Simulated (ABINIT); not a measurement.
# CaF2 (Fluorite): G0W0 with ABINIT, start to end

Wanted: ground state, empty states, screening and self-energy for CaF2 (Fluorite).

Main program and level: ABINIT 10.8.3; LDA and many-body steps on it, plane waves.

Report form: the programs' logs are mostly left out.

**1. The structure**

It takes space group Fm-3m (No. 225, cubic). Conventional cell: a = 5.462 Å, b = 5.462 Å, c = 5.462 Å, α = 90.00°, β = 90.00°, γ = 90.00°. Nearest to Ca lie 8 F at 2.37 Å. Nearest to F lie 4 Ca at 2.37 Å. Farther neighbours and most contacts between anions are not listed.

The cell and positions come from the Crystallography Open Database and are kept as given unless a step says otherwise.

**2. Ground state**

This step: ABINIT 10.8.3; DFT, LDA, plane waves, norm-conserving pseudopotentials.

The ground-state density comes first.

run.abi

```
acell 3*1.0 Angstrom
rprim 
  0.000000000000 2.731000000000 2.731000000000
  2.731000000000 0.000000000000 2.731000000000
  2.731000000000 2.731000000000 -0.000000000000
ntypat 2
znucl 20 9
natom 3
typat 1 2 2
xred 
  0.000000000000 0.000000000000 0.000000000000
  0.250000000000 0.250000000000 0.250000000000
  0.750000000000 0.750000000000 0.750000000000
pp_dirpath "pseudos"
pseudos "Ca.upf, F.upf"
ecut 36
ngkpt 6 6 6
nshiftk 1
shiftk 0 0 0
kptopt 1
chksymbreak 0
nband 17
occopt 1
tolvrs 1e-10
nstep 60
prtwf 0
optforces 0
optstress 0
indata_prefix "in"
outdata_prefix "out"
tmpdata_prefix "tmp"
```

Run with:

```
OMP_NUM_THREADS=1 mpirun -n 4 abinit run.abi > log
```

Wall time 7.3 s (4 MPI ranks of Arm Neoverse V2, shared host); peak memory 0.3 GiB; 29 s of CPU time.

This step gave:

```
total energy               : -2397.3132 eV
gap                        : 6.948 eV
k of the valence top       : 0.5, 0.5, 0
k of the conduction bottom : 0, 0, 0
least direct gap           : 7.206 eV
```

The gap is indirect, with the least direct gap 0.26 eV higher.

**3. Bands along the symmetry lines**

Levels along a band path, at the cheap level, show where the edges lie and whether the meshes to come will hold them.

run.abi

```
acell 3*1.0 Angstrom
rprim 
  0.000000000000 2.731000000000 2.731000000000
  2.731000000000 0.000000000000 2.731000000000
  2.731000000000 2.731000000000 -0.000000000000
ntypat 2
znucl 20 9
natom 3
typat 1 2 2
xred 
  0.000000000000 0.000000000000 0.000000000000
  0.250000000000 0.250000000000 0.250000000000
  0.750000000000 0.750000000000 0.750000000000
pp_dirpath "pseudos"
pseudos "Ca.upf, F.upf"
ecut 36
iscf -2
irdden 1
kptopt 0
nkpt 50
kpt 
  0.00000000 0.00000000 0.00000000
  0.06250000 0.00000000 0.06250000
  0.12500000 0.00000000 0.12500000
  0.18750000 0.00000000 0.18750000
  0.25000000 0.00000000 0.25000000
  0.31250000 0.00000000 0.31250000
  0.37500000 0.00000000 0.37500000
  0.43750000 0.00000000 0.43750000
  0.50000000 0.00000000 0.50000000
  0.51562500 0.03125000 0.51562500
  0.53125000 0.06250000 0.53125000
  0.54687500 0.09375000 0.54687500
  0.56250000 0.12500000 0.56250000
  0.57812500 0.15625000 0.57812500
  0.59375000 0.18750000 0.59375000
  0.60937500 0.21875000 0.60937500
  0.62500000 0.25000000 0.62500000
  0.37500000 0.37500000 0.75000000
  0.32812500 0.32812500 0.65625000
  0.28125000 0.28125000 0.56250000
  0.23437500 0.23437500 0.46875000
  0.18750000 0.18750000 0.37500000
  0.14062500 0.14062500 0.28125000
  0.09375000 0.09375000 0.18750000
  0.04687500 0.04687500 0.09375000
  0.00000000 0.00000000 0.00000000
  0.06250000 0.06250000 0.06250000
  0.12500000 0.12500000 0.12500000
  0.18750000 0.18750000 0.18750000
  0.25000000 0.25000000 0.25000000
  0.31250000 0.31250000 0.31250000
  0.37500000 0.37500000 0.37500000
  0.43750000 0.43750000 0.43750000
  0.50000000 0.50000000 0.50000000
  0.50000000 0.46875000 0.53125000
  0.50000000 0.43750000 0.56250000
  0.50000000 0.40625000 0.59375000
  0.50000000 0.37500000 0.62500000
  0.50000000 0.34375000 0.65625000
  0.50000000 0.31250000 0.68750000
  0.50000000 0.28125000 0.71875000
  0.50000000 0.25000000 0.75000000
  0.50000000 0.21875000 0.71875000
  0.50000000 0.18750000 0.68750000
  0.50000000 0.15625000 0.65625000
  0.50000000 0.12500000 0.62500000
  0.50000000 0.09375000 0.59375000
  0.50000000 0.06250000 0.56250000
  0.50000000 0.03125000 0.53125000
  0.50000000 0.00000000 0.50000000
istwfk *1
nband 19
nbdbuf 2
tolwfr 1e-08
nstep 40
prtwf 0
prtvol 0
indata_prefix "in"
outdata_prefix "out"
tmpdata_prefix "tmp"
```

The job ended after 11 s (4 MPI ranks; peak memory 0.3 GiB; 43 s of CPU time).

Numbers from this step:

* gap: 6.948 eV
* k of the valence top: 0.5, 0, 0.5
* k of the conduction bottom: 0, 0, 0
* least direct gap: 7.206 eV

The gap is 6.948 eV, as in the run before at this level.

The electronic bands at the labelled points (eV, zero at the top of the highest filled band):

| point | band 9 | band 10 | band 11 | band 12 | band 13 | band 14 | band 15 | band 16 |
| --- | --- | --- | --- | --- | --- | --- | --- | --- |
| Γ | -2.15 | -0.26 | -0.26 | -0.26 | 6.95 | 9.07 | 9.07 | 11.21 |
| halfway | -1.66 | -1.17 | -0.26 | -0.26 | 8.37 | 9.24 | 9.52 | 10.46 |
| X | -1.67 | -0.37 | -0.37 | 0.00 | 7.90 | 9.46 | 10.04 | 10.85 |
| halfway | -1.64 | -0.44 | -0.39 | -0.02 | 7.98 | 9.50 | 9.95 | 10.62 |
| U | -1.53 | -0.66 | -0.45 | -0.10 | 8.16 | 9.64 | 9.74 | 10.29 |
| jump to K | -1.53 | -0.66 | -0.45 | -0.10 | 8.16 | 9.64 | 9.74 | 10.29 |
| halfway | -1.37 | -1.22 | -0.82 | -0.23 | 8.52 | 9.16 | 9.42 | 10.53 |
| Γ | -2.15 | -0.26 | -0.26 | -0.26 | 6.95 | 9.07 | 9.07 | 11.21 |
| halfway | -1.71 | -0.84 | -0.52 | -0.52 | 8.27 | 9.18 | 9.18 | 10.80 |
| L | -1.32 | -1.27 | -0.85 | -0.85 | 9.29 | 9.29 | 9.68 | 10.34 |
| halfway | -1.30 | -0.98 | -0.51 | -0.43 | 8.53 | 9.47 | 9.79 | 10.24 |
| W | -1.06 | -1.06 | -0.28 | -0.09 | 8.23 | 9.67 | 9.87 | 9.87 |
| halfway | -1.50 | -0.58 | -0.33 | -0.04 | 8.05 | 9.55 | 9.88 | 10.42 |
| X | -1.67 | -0.37 | -0.37 | 0.00 | 7.90 | 9.46 | 10.04 | 10.85 |

**4. Empty states on the mesh, 4×4×4 mesh, 32 bands**

The sums over transitions need many empty states on a uniform mesh; this step solves for them.

run.abi

```
acell 3*1.0 Angstrom
rprim 
  0.000000000000 2.731000000000 2.731000000000
  2.731000000000 0.000000000000 2.731000000000
  2.731000000000 2.731000000000 -0.000000000000
ntypat 2
znucl 20 9
natom 3
typat 1 2 2
xred 
  0.000000000000 0.000000000000 0.000000000000
  0.250000000000 0.250000000000 0.250000000000
  0.750000000000 0.750000000000 0.750000000000
pp_dirpath "pseudos"
pseudos "Ca.upf, F.upf"
ecut 36
ngkpt 4 4 4
nshiftk 1
shiftk 0 0 0
kptopt 1
chksymbreak 0
iscf -2
irdden 1
istwfk *1
nband 32
nbdbuf 4
tolwfr 1e-09
nstep 60
prtvol 0
indata_prefix "in"
outdata_prefix "out"
tmpdata_prefix "tmp"
```

Wall time 4.1 s (4 MPI ranks); peak memory 0.27 GiB; 16 s of CPU time.

Numbers from this step:

```yaml
gap: 6.948 eV
k_of_the_valence_top: 0.5, 0.5, 0
k_of_the_conduction_bottom: 0, 0, 0
least_direct_gap: 7.206 eV
k_points_computed: 8
lowest_point_of_the_top_converged_band_above_the_valence_top: 27.08 eV
```

On this mesh the gap is 6.948 eV.

**5. Screening, 4×4×4 mesh, 28 bands, screening to 87.1 eV**

The RPA dielectric matrix is built and inverted for each q.

This step: RPA screening on LDA, plane waves, norm-conserving pseudopotentials.

Edit run.abi of step 4 so:

```diff
@@ -21,10 +21,11 @@
 chksymbreak 0
-iscf -2
-irdden 1
 istwfk *1
-nband 32
-nbdbuf 4
-tolwfr 1e-09
-nstep 60
-prtvol 0
+occopt 1
+irdwfk 1
+optdriver 3
+nband 28
+ecuteps 3.2
+inclvkb 2
+awtr 1
+symchi 1
 indata_prefix "in"
```

Run time: 3.4 s. Hardware: 4 MPI ranks; peak memory 0.48 GiB.

Numbers from this step:

| Item | Value |
| --- | --- |
| ε∞ with local fields, on this mesh, along the program's q direction | 2.203 |
| the same without local fields | 2.334 |
| plasma frequency | 28.50 eV |
| plane waves in the screening matrix | 65 |

Local fields lower ε∞ by 6 %. On a Γ-centred mesh this coarse the value itself is usually too large, while a short band sum pulls it down.

**6. Self-energy, 4×4×4 mesh, 28 bands, screening to 87.1 eV**

The self-energy is evaluated for the states that the input lists, and the levels follow from it, in one-shot runs by the linearised quasiparticle equation.

This step: G0W0 on LDA, plane waves, norm-conserving pseudopotentials.

Edit run.abi of step 5 so:

```diff
@@ -24,8 +24,17 @@
 irdwfk 1
-optdriver 3
+optdriver 4
 nband 28
+gwcalctyp 0
+ecutsigx 36
+symsigma 1
+nkptgw 2
+kptgw 
+  0.5000000000 0.5000000000 0.0000000000
+  0.0000000000 0.0000000000 0.0000000000
+bdgw 
+  10 14
+  10 15
 ecuteps 3.2
-inclvkb 2
-awtr 1
-symchi 1
+irdscr 1
+ppmodel 1
 indata_prefix "in"
```

Elapsed: 2.4 s, on 4 MPI ranks; peak memory 0.16 GiB; 9.3 s of CPU time.

This step gave:

| Item | Value |
| --- | --- |
| G0W0 gap on the points computed | 11.03 eV |
| starting gap on the mesh | 6.948 eV |
| k of the valence top | 0.5, 0.5, 0 |
| k of the conduction bottom | 0, 0, 0 |
| Z at the valence top | 0.807 |
| Z at the conduction bottom | 0.892 |
| least direct G0W0 gap on the computed points | 11.32 eV |

The gap on the mesh goes from 6.95 eV to 11.03 eV, a correction of +4.08 eV.

Limits: finite bands, cutoff and mesh; coarse k mesh. v1 is the top filled band, c1 the lowest empty one. Levels before and after the correction, in eV, zero at the valence-band top of each column:

|  | conduction bottom | valence top |
| --- | --- | --- |
| Kohn-Sham | 6.95 | 0.00 |
| G0W0 | 11.03 | 0.00 |

|  | level | energy (eV) |
| --- | --- | --- |
| Kohn-Sham | (0.5 0.5 0) v3-v2 | -0.369 |
| Kohn-Sham | (0.5 0.5 0) v1 | 0.000 |
| Kohn-Sham | (0.5 0.5 0) c1 | 7.900 |
| Kohn-Sham | (0.5 0.5 0) c2 | 9.456 |
| Kohn-Sham | Γ v3-v1 | -0.257 |
| Kohn-Sham | Γ c1 | 6.948 |
| Kohn-Sham | Γ c2-c3 | 9.067 |
| G0W0 | (0.5 0.5 0) v3-v2 | -0.358 |
| G0W0 | (0.5 0.5 0) v1 | 0.000 |
| G0W0 | (0.5 0.5 0) c1 | 13.127 |
| G0W0 | (0.5 0.5 0) c2 | 15.713 |
| G0W0 | Γ v3-v1 | -0.291 |
| G0W0 | Γ c1 | 11.026 |
| G0W0 | Γ c2-c3 | 15.267 |

**7. Where the time went**

Times are wall times on 4 MPI ranks of Arm Neoverse V2, shared host, good to a factor of about two.

| step | time | share | memory (GiB) |
| --- | --- | --- | --- |
| ground state | 7.3 s | 26 % | 0.3 |
| bands along the symmetry lines | 11 s | 39 % | 0.3 |
| empty states on the mesh | 4.1 s | 14 % | 0.27 |
| screening | 3.4 s | 12 % | 0.48 |
| self-energy | 2.4 s | 9 % | 0.16 |

**8. Results**

- LDA gap: 6.95 eV, indirect
- G0W0 gap on the mesh: 11.03 eV
- GW settings: 4×4×4 mesh, 28 bands, screening to 87.1 eV, Godby-Needs plasmon pole
- known limits: not at the basis limit; coarse k mesh

G0W0 moves the gap on the mesh from 6.95 eV to 11.03 eV (+4.08 eV), with Z of 0.81 and 0.89 at the edges. Local fields lower the RPA ε∞ on this mesh from 2.33 to 2.20; a Γ-centred mesh this coarse tends to raise both, most where the direct gap is narrow, while a short band sum lowers them. Only 2 of the mesh's irreducible points were corrected, so a valley elsewhere could overtake. Bands and cutoff are finite, so the gap is not at the basis limit. The miss can reach some tenths of an eV and take either sign; the mesh is an error of its own. In the G0W0 run levels were corrected at 2 k points alone, so a gap called «on the mesh» is the least over those, and an edge elsewhere would be missed. The 4×4×4 mesh is coarse for this cell, which bears on the long-range parts of exchange and screening.

[Paths, hosts, dates, memory and timing lines, banners, echoed tables and standing remarks are left out of the program output.]

[Logs are printed without paths, hosts, clocks, repeated set-up lines and the standing remarks that a program may print on its own settings, such as how far it seeks lower states.]

[Runs of the session that timed out or met a known fault of the program may be left out.]

[Hosts, paths, dates, database ids (printed as entryN), source tags and the programs' standing remarks are cut or masked in the printed files.]

[G0W0 gaps are taken among the corrected bands and points alone; a level outside them can change the order at an edge.]

[Where the unnamed code stands beside ABINIT at settings called matched, ABINIT's density can come from a denser mesh and the files from another edition; pairs whose starting gaps differed by over 0.03 eV were left out, so agreement reads better than it is.]
